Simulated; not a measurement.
# Formation energy and levels of the hydrogen interstitial H_i (bond centre, by N) in GaN (P6_3mc), part 2 of 2

Wanted: the transition levels of a hydrogen interstitial in GaN (P6_3mc), from a cell of 72 host atoms with 1 H put in.

Place-levels on r2SCAN runs: charge-transition levels and formation energies with image-charge correction and potential alignment at the atomic sites; PAW set soft_1.

So far. Step 3 (Placing the levels, r2SCAN): Under r2SCAN the gap is 2.35 eV, (+1/0) 3.03 (outside the gap), (0/−1) 2.90 (outside the gap) (with band filling) eV.

## (3) Placing the levels, r2SCAN (continued)

Levels between the charges placed, in eV above the valence top:

|  | gap (eV) | (+1/0) | (0/−1) |
| --- | --- | --- | --- |
| r2SCAN | 2.35 | 3.03 | 2.90 |

Corrections by state:

| charge | moment (μB) | image terms and alignment (eV) | band filling (eV) | ε used | over the lowest of its charge, as the program ranks them, band filling apart (eV) |
| --- | --- | --- | --- | --- | --- |
| +1 | 0.0 | 0.234 | - | principal values (10.10, 10.10, 11.19) | 0.000 |
| 0 | 1.0 | 0.000 | - | - | 0.000 |
| −1 | 0.0 | 0.161 | -0.538 | principal values (10.10, 10.10, 11.19) | 0.000 |

The charged structures listed were also run neutral, and place-levels reads from each pair, by the potential or the spins, how wide the charge is by which they differ; that can be the carrier of either run.

| charge | rms radius (Å) | spread where it is widest against the cell (Å) | wide from (Å) | reading |
| --- | --- | --- | --- | --- |
| +1 | 5.3 | 2.91 | 1.43 | wide |
| −1 | 2.1 | 1.45 | 1.43 | wide |

The neutral runs of these pairs need not share the spin of the lowest neutral state, and very wide values only mean spread over the cell.

From the program's caveats on the states, each cut to its opening words:

- charge +1: it parts from the run at its places by a charge that spreads by about 2.9 Å along one vector (1.4 Å or more is wide), by its potential at epsilon [5.83, 5.83, [...]
- charge 0 (1 μB): flagged: stability check not made
- charge −1: it parts from the run at its places by a charge that spreads by about 1.5 Å along one vector (1.4 Å or more is wide), by its potential at epsilon [5.83, 5.83, [...]
- charge −1: a band-filling correction moves a carrier to the host's band edge, which changes its energy by -0.538 eV
- charge −1: the host's ions (past the first shell or, of a walk that freed a part, those that it held) aren't shown at rest: they stand up to 0.274 Å off their sites, 1.94 [...]

The host's formation energy from the elements is -0.653 eV per atom; it sets how far the chemical potentials can move.

Formation energies (eV), Ga-rich (Δμ(Ga) = 0.00 eV, Δμ(N) = -1.31 eV, Δμ(H) = 0.00 eV):

| charge | Fermi level at the valence top | at the conduction bottom |
| --- | --- | --- |
| +1 | 0.14 | 2.49 |
| 0 | 3.17 | 3.17 |
| −1 | 6.07 | 3.72 |

Formation energies (eV), N-rich (Δμ(N) = 0.00 eV, Δμ(Ga) = -1.31 eV, Δμ(H) = 0.00 eV):

| charge | Fermi level at the valence top | at the conduction bottom |
| --- | --- | --- |
| +1 | 0.14 | 2.49 |
| 0 | 3.17 | 3.17 |
| −1 | 6.07 | 3.72 |

## (4) Effect of the sampling

The relaxations' own energies give the levels at their sampling, for comparison.

Input file levels.relax_mesh.yaml:

```yaml
host:
  run: host.relax.run
states: [qm1.relax.run, q0_M1.relax.run, qp1.relax.run]
chemical_potentials:
  H:
    energy: -15.945394
    dataset: "<sha256 of the dataset>"
```

Run with:

```console
dft place-levels levels.relax_mesh.yaml -- --threads 4 --pin off --max-ram 15073MiB
```

Numbers of over 12 decimals in the logs are rounded to 6 here.

Output:

```text
[...]
formation energy of charge +1: +0.125 eV with the Fermi level at the valence edge
formation energy of charge 0: +3.135 eV with the Fermi level at the valence edge
formation energy of charge -1: +5.881 eV with the Fermi level at the valence edge
  edges by r2scan, gap 2.361 eV; the host is sampled to repeats of 14.10 Å
[... the lines on each state left out ...]
```

The job ended after 0.1 s (4 threads of Arm Neoverse V2, shared host).

Levels between neighbouring charges, in eV above the valence top:

|  | gap (eV) | (+1/0) | (0/−1) |
| --- | --- | --- | --- |
| one point at (¼, ¼, ¼) | 2.36 | 3.01 | 2.75 |
| a 2×2×2 shifted mesh | 2.35 | 3.03 | 2.90 |

Going from one point at (¼, ¼, ¼) to a 2×2×2 shifted mesh moves formation energies against the elements by up to 0.19 eV; band-filling terms, which differ between samplings, are in these energies.

## (5) Placing the levels, PBEsol

PBEsol on the same structure is run to see how far the result rests on the functional, though not on the errors that semilocal functionals share.

Input file qm1.pbesol/input.yaml:

```yaml
crystal:
  checkpoint: "../qm1.relax.run"
  host: checkpoint
total_charge: -1
basis:
  ecutwfc: 420
  xc_grid: 2
hamiltonian:
  xc: pbesol
  pseudopotentials: { kind: paw, paw: { folder: soft_1 }, xc_functional: pbe }
kpoints:
  mp_grid: { grid: [2, 2, 2], shift: [0.5, 0.5, 0.5] }
scf:
  occupations: { method: fermi_dirac, width: 0.01 }
  max_iter: 100
output:
  forces: true
  eigenvalues: true
  charged_corrections:
    epsilon: [5.83, 5.83, 6.02]
    static_epsilon: [10.1, 10.1, 11.19]
    defect_position: [0.5, 0.333333, 0.46875]
  eigenstates: { localisation: true }
  populations: true
  band_densities: [{ bands: [v1, v1] }, { bands: [c1, c1] }]
  write_density: true
  write_potential: true
  volumetric_format: npy
  elf: true
checkpoint:
  write: "../qm1.pbesol.run"
  compress: false
  write_wavefunctions: false
  write_every: 100000
```

The job ended after 2.1 min (4 threads; peak memory 5.6 GiB).

Input file levels.pbesol.yaml:

```yaml
host:
  run: host.pbesol.run
  levels_from: { run: edges.pbesol.run }
states: [qm1.pbesol.run, q0_M1.pbesol.run, qp1.pbesol.run]
geometry_from:
  qm1.pbesol.run: qm1.relax.run
  q0_M1.pbesol.run: q0_M1.relax.run
  qp1.pbesol.run: qp1.relax.run
  host.pbesol.run: host.relax.run
chemical_potentials:
  H:
    energy: -15.609228
    dataset: "<sha256 of the dataset>"
```

Run with:

```console
dft place-levels levels.pbesol.yaml -- --threads 4 --pin off --max-ram 15073MiB
```

Output:

```text
[...]
formation energy of charge +1: +0.103 eV with the Fermi level at the valence edge
formation energy of charge 0: +2.556 eV with the Fermi level at the valence edge
formation energy of charge -1: +5.003 eV with the Fermi level at the valence edge
  edges by pbesol of host.levels_from (edges.pbesol.run), its mesh sampled to repeats of 31.10 Å (the valence edge +0.109 eV and the conduction edge -0.882 eV from those of the host's own run), gap 1.879 eV; the host is sampled to repeats of 19.10 Å
[... the lines on each state left out ...]
```

It took 0.22 s on 4 threads.

Under PBEsol the gap is 1.88 eV, (+1/0) 2.45 (outside the gap) (with band filling), (0/−1) 2.45 (outside the gap) (with band filling) eV.

## (6) Side by side

Levels between neighbouring charges, in eV above each run's own valence top:

|  | gap (eV) | (+1/0) | (0/−1) | CPU time a state at this stage (restarts are quicker than cold starts) |
| --- | --- | --- | --- | --- |
| r2SCAN, 2×2×2 shifted mesh | 2.35 | 3.03 | 2.90 | 17 min |
| PBEsol on r2SCAN structures, 2×2×2 shifted mesh | 1.88 | 2.45 | 2.45 | 11 min |

## (7) What came out

```yaml
gap_of_the_host: 2.35 eV (r2SCAN)
level_plus_1_over_0: 3.03 eV above the valence top, past the conduction bottom, not a change between lowest states
level_0_minus_1: 2.90 eV above the valence top, past the conduction bottom, not a change between lowest states (3.44 eV above the valence top without the band-filling term)
lowest_of_the_charges_placed_just_above_the_valence_top_0p02_ev: +1
lowest_of_the_charges_placed_just_below_the_conduction_bottom_0p02_ev: +1
lowest_formation_energy_at_mid_gap_of_the_charges_run_ga_rich: 1.32 eV
lowest_formation_energy_at_mid_gap_of_the_charges_run_n_rich: 1.32 eV
```

What this shows: Of the charges placed (−1, 0 and +1), +1 is the lowest from 0.02 eV above the valence top to 0.02 eV below the conduction bottom, a gap of 2.35 eV. Charges above +1 were not placed, so these runs say nothing of levels that involve them. States placed: +1 at 0 μB; 0 at 1 μB; −1 at 0 μB. Other spin states or structures, where not listed, weren't placed. The program finds carriers beyond a band edge of the host and adds a band-filling term at charge −1 (-0.54 eV); steps to such a charge show no bound level, and a defect level inside a band would be read the same way. At charge +1 the atom put in ends up to 1.2 Å from its starting place, so the name tells the start alone and the levels can join different sites. H is taken at its element; compounds, which aren't counted here, bound the chemical potentials and would shift these formation energies. Going from one point at (¼, ¼, ¼) to a 2×2×2 shifted mesh moves formation energies against the elements by up to 0.19 eV; band-filling terms, which differ between samplings, are in these energies. Limits: r2SCAN makes the gap too small and tends to spread out bound carriers; where a gas molecule sets a chemical potential or the host's formation energy, its binding is uncorrected; force components of up to 0.29 eV/Å remain in a run at the final settings.

Comparison with the measured values:

| quantity | measured | PBEsol | r2SCAN |
| --- | --- | --- | --- |
| band gap (least gap of the host) (eV) | 3.51 | 1.88 (-1.63 eV) | 2.35 (-1.16 eV) |

Measured values from arxiv:1708.04036 (2017).

How well it matches: For the band gap, of the levels listed nearest comes r2SCAN (-1.16 eV, a clear miss) and farthest PBEsol (-1.63 eV, a clear miss). Local and semilocal functionals usually give gaps below the measured ones. Zero-point and thermal motion shift the measured gap.

[Logs are printed without paths, hosts, clocks, repeated set-up lines and the standing remarks that a program may print on its own settings, such as how far it seeks lower states.]

[Hosts, paths, dates, database ids (printed as entryN), source tags and the programs' standing remarks are cut or masked in the printed files.]

[Where a table of states has a column of steps, it counts the stored structures, which are thinned; the runs took as many ionic steps or more.]

[A defect's name tells the site on which it was built; relaxed atoms can leave that site.]

[For some hosts the program warned that the k-mesh of the response run may be too coarse for force constants and the static dielectric constant; such warnings are not shown here.]
